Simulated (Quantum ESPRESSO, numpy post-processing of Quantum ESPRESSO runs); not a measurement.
# Elastic energy and volume change of a misfitting point defect in caesium-chloride-type CsH

An impurity too large for its site strains the surrounding crystal. The strain energy makes it harder to dissolve, and the swelling appears in the lattice parameter. What do isotropic elasticity and a chosen misfit give for both in CsH, and how much does the cubic anisotropy change the energy?

The crystal here has the caesium chloride structure, a high-pressure form; at ordinary pressure CsH has the rock salt structure. No particular impurity is meant: the defect is a region of volume $\Omega$ that, if free, would be larger by the fraction $\delta$ in every direction.

| quantity | symbol | value | unit | origin |
| --- | --- | --- | --- | --- |
| elastic constant C₁₁ | $C_{11}$ | 52.20 | GPa | computed [1] |
| elastic constant C₁₂ | $C_{12}$ | 2.400 | GPa | computed [1] |
| elastic constant C₄₄ | $C_{44}$ | 10.60 | GPa | computed [1] |
| volume assigned to the defect: the mean volume per atom | $\Omega$ | 23.92 | Å³ | from the cell |
| linear misfit of that volume | $\delta$ | 0.1 | – | chosen condition |
| temperature | $T$ | 900 | K | chosen condition |
| distance from the defect | $r$ | 8 | Å | chosen condition |

[1] Computed: Quantum ESPRESSO runs, post-processed, DFT LDA, scalar-relativistic, plane waves, GBRV ultrasoft pseudopotentials.

Constants: 160.22 GPa per eV/Å³; $k_B$ = 8.6173×10⁻⁵ eV/K.

## A student's solution (contains a mistake)

*The bulk modulus is*

$$K=\frac{C_{11}+2C_{12}}{3}=\frac{52.20+2\times2.400}{3}=19.00\ \text{GPa}.$$

*The shear modulus of a cubic crystal is $C_{44}=10.60$ GPa. The energy of the inclusion is therefore*

$$E=\frac{6KG\delta^2\Omega}{K+4G/3}=\frac{6\times19.00\times10.60\times0.1000^2\times23.92}{(19.00+4\times10.60/3)\times160.22}=0.0544\ \text{eV}.$$

*The crystal grows by*

$$\Delta V=3\delta\Omega=3\times0.1000\times23.92=7.18\ \text{Å}^3.$$

## Tutor's comments: a cubic crystal has two shear moduli

The bulk modulus and the volume change are right. The energy is not, because $C_{44}$ measures only the resistance to shear on cube planes along cube edges. The other shear modulus is $(C_{11}-C_{12})/2$, and the ratio of the two is

$$A=\frac{2C_{44}}{C_{11}-C_{12}}=\frac{2\times10.60}{52.20-2.400}=0.426.$$

In an isotropic medium $A$ would be 1. Around the defect the material is squeezed radially and stretched tangentially, in every orientation, so both moduli take part. The student used only the softer one.

## The energy as an average over directions

Let $\theta(\mathbf r)$ be 1 inside the defect and 0 outside. With linear elasticity, and the host's elastic constants assumed inside the defect too, the energy is

$$E=\frac12\int C_{ijkl}(\varepsilon_{ij}-\delta\,\theta\,\delta_{ij})(\varepsilon_{kl}-\delta\,\theta\,\delta_{kl})\,d^3r,$$

where $\delta_{ij}$ is the unit tensor. In an infinite crystal, minimising over the displacements for each wavevector $\mathbf k=k\mathbf n$ gives

$$E=\frac12\int\frac{d^3k}{(2\pi)^3}\,B(\mathbf n)\,|\theta(\mathbf k)|^2,\qquad B(\mathbf n)=9K\delta^2-(3K\delta)^2\,\mathbf n\cdot\Gamma(\mathbf n)\cdot\mathbf n.$$

Here $\Gamma$ is the inverse of the matrix $M_{ik}=C_{ijkl}n_jn_l$. The integral of $|\theta(\mathbf k)|^2$ over $d^3k/(2\pi)^3$ is $\Omega$, so the shape of the defect only decides how the directions are weighted.

In an isotropic medium $\mathbf n\cdot\Gamma\cdot\mathbf n=1/(K+4G/3)$ for every direction. The shape drops out, and the student's formula follows. What remains is to choose $G$.

## Averaged shear moduli and the bounds they give

Averaging the stiffness over all orientations gives the Voigt modulus; averaging the compliance gives the Reuss modulus:

$$G_V=\frac{C_{11}-C_{12}+3C_{44}}{5}=\frac{52.20-2.400+3\times10.60}{5}=16.32\ \text{GPa},$$

$$G_R=\frac{5(C_{11}-C_{12})C_{44}}{4C_{44}+3(C_{11}-C_{12})}=\frac{2639}{191.8}=13.76\ \text{GPa}.$$

The corresponding energies are

$$E_V=\frac{6\times19.00\times16.32\times0.1000^2\times23.92}{(19.00+4\times16.32/3)\times160.22}=\frac{445.0}{40.76\times160.22}=0.0681\ \text{eV},$$

$$E_R=\frac{6\times19.00\times13.76\times0.1000^2\times23.92}{(19.00+4\times13.76/3)\times160.22}=\frac{375.2}{37.35\times160.22}=0.0627\ \text{eV}.$$

For a spherical defect these are strict bounds. Its energy does not depend on how the crystal is turned. If the displacement field of the Voigt medium is used as a trial field, its energy averaged over crystal orientations is $E_V$, and the true field can only have less. The same argument with stresses and compliances makes $E_R$ a lower bound. The student's 0.0544 eV lies below both, which is how the mistake could have been noticed.

## What the student's number describes

A thin plate has all its weight in one direction, its normal, so its energy is $\tfrac12B(\mathbf n)\Omega$. Along the three directions below, $\mathbf n\cdot\Gamma\cdot\mathbf n$ is the inverse of the longitudinal modulus: $C_{11}$ for [100], $(C_{11}+C_{12}+2C_{44})/2$ for [110] and $(C_{11}+2C_{12}+4C_{44})/3$ for [111].

Energy for a thin plate normal to n, ½B(n)Ω, along three directions (from the longitudinal moduli along these directions):

| n | E (eV) |
| --- | --- |
| [100] | 0.0812 |
| [110] | 0.0637 |
| [111] | 0.0544 |

The last modulus equals $K+4C_{44}/3$, exactly the student's denominator. The student has correctly calculated a plate normal to [111]. Since ⟨111⟩ is the elastically soft direction, this is the lowest energy that any shape of the same volume can have.

## Swelling, displacement and solubility

With free surfaces the mean stress in the crystal is zero. For uniform elastic constants the mean elastic strain then vanishes as well, leaving $\Delta V=3\delta\Omega$ whatever the anisotropy.

In an infinite isotropic medium only the share $K/(K+4G/3)$ of this volume is pushed outward through a surface around the defect; relaxation of the free surfaces supplies the rest in a finite crystal. Spreading that share over a sphere of radius $r$ gives the $1/r^2$ law:

$$u(r)=\frac{\Delta V}{4\pi r^2}\,\frac{K}{K+4G_V/3}=\frac{7.18\times19.00}{40.76\times4\pi\times8^2}=0.0042\ \text{Å}.$$

At the chosen temperature the strain energy alone multiplies the solubility by

$$f=e^{-E_V/k_BT}=\exp\left(-\frac{0.0681}{8.6173\times10^{-5}\times900}\right)=0.416.$$

Bonding and charge terms contribute further factors. The temperature is illustrative: the elastic constants are computed for 0 K, and at ordinary hydrogen pressures CsH decomposes well below 900 K.

| step | symbol | value | unit |
| --- | --- | --- | --- |
| bulk modulus | $K$ | 19.00 | GPa |
| shear modulus, Voigt | $G_V$ | 16.32 | GPa |
| shear modulus, Reuss | $G_R$ | 13.76 | GPa |
| Zener ratio | $A$ | 0.426 | – |
| strain energy with G_V | $E_V$ | 0.0681 | eV |
| strain energy with G_R | $E_R$ | 0.0627 | eV |
| volume change of the crystal | $\Delta V$ | 7.18 | Å³ |
| radial displacement at r, infinite isotropic medium with G_V | $u(r)$ | 0.0042 | Å |
| factor by which this energy lowers the solubility | $f$ | 0.416 | – |

## How much the anisotropy matters

The reference is the energy of a sphere with the full cubic constants. For each direction the matrix has diagonal elements $M_{ii}=C_{44}+(C_{11}-C_{44})n_i^2$ and off-diagonal elements $M_{ij}=(C_{12}+C_{44})n_in_j$. It is inverted to give $B(\mathbf n)$, which is averaged with equal weight per solid angle, for instance on an even grid in $\cos\vartheta$ and $\varphi$ refined until the result is steady. The average is multiplied by $\Omega/2$ and converted to eV.

| quantity | estimate | reference | unit | estimate less reference |
| --- | --- | --- | --- | --- |
| energy with the Voigt modulus | 0.0681 | 0.0647 (a) | eV | +0.0034 (+5.3 %) |
| energy with the Reuss modulus | 0.0627 | 0.0647 (a) | eV | −0.0020 (−3.1 %) |

(a) Numerical average of B(n) over all directions with the cubic constants.

The sphere lies between the bounds, as it must. Both estimates use the same elastic constants as the reference, so the differences come entirely from the isotropic averaging. For a compact defect, anisotropy thus changes the energy by only a few per cent, although the two shear moduli differ by more than a factor of two. For a flat defect it matters far more: a plate normal to [100] costs about one and a half times as much as one normal to [111].

The model itself is less certain than this comparison. The energy grows as $\delta^2$, so a misfit larger by a tenth of its value raises it by about a fifth. A ten per cent error common to all the computed elastic constants would change it by ten per cent. A misfit of 0.1 at a single atomic site also strains linear elasticity, and the mean atomic volume is a crude measure of a site in a crystal whose two ions are so different.

## The next calculation: a defect with its own stiffness

The next step is to give the defect its own bulk modulus $K_i$. If the sphere ends up enlarged by the fraction $e$, the pressure is $p=3K_i(\delta-e)$ from the inside and $p=4Ge$ from the outside, and the energy is $\tfrac32p\,\delta\,\Omega$. Eliminating $e$ gives

$$E=\frac{6K_iG\delta^2\Omega}{K_i+4G/3}.$$

A softer defect lowers the energy and a stiffer one raises it. Near $K_i=K$, a ten per cent change in $K_i$ moves the energy by about five per cent, as much as the anisotropy does. A rigid defect would cost $40.76/19.00$, or about 2.1 times, the Voigt value. Since an oversized impurity is compressed, and most substances stiffen under compression, one that starts with the host's bulk modulus should come out above the present estimate, provided the host itself still responds linearly.

Wall times in the study that this comes from, which may hold more runs than are used here (Quantum ESPRESSO's pw.x, LDA, CsH, 2 atoms, cutoff 40 Ry), all on 4 MPI ranks of Arm Neoverse V1, shared host:

| run | k-mesh | runs | wall time |
| --- | --- | --- | --- |
| cell relaxation | 6×6×6 | 1 | 11 s |
| SCF | 6×6×6 | 6 | 2 to 2.7 s each |
| bands at fixed density | – | 6 | 1.3 to 1.4 s each |

Each time is that of one step. Some steps read the files of earlier runs, which need not all be listed here.

[Starting structures of one or more of these runs were taken from the Materials Project.]

[This study's Quantum ESPRESSO runs used version 7.5.]
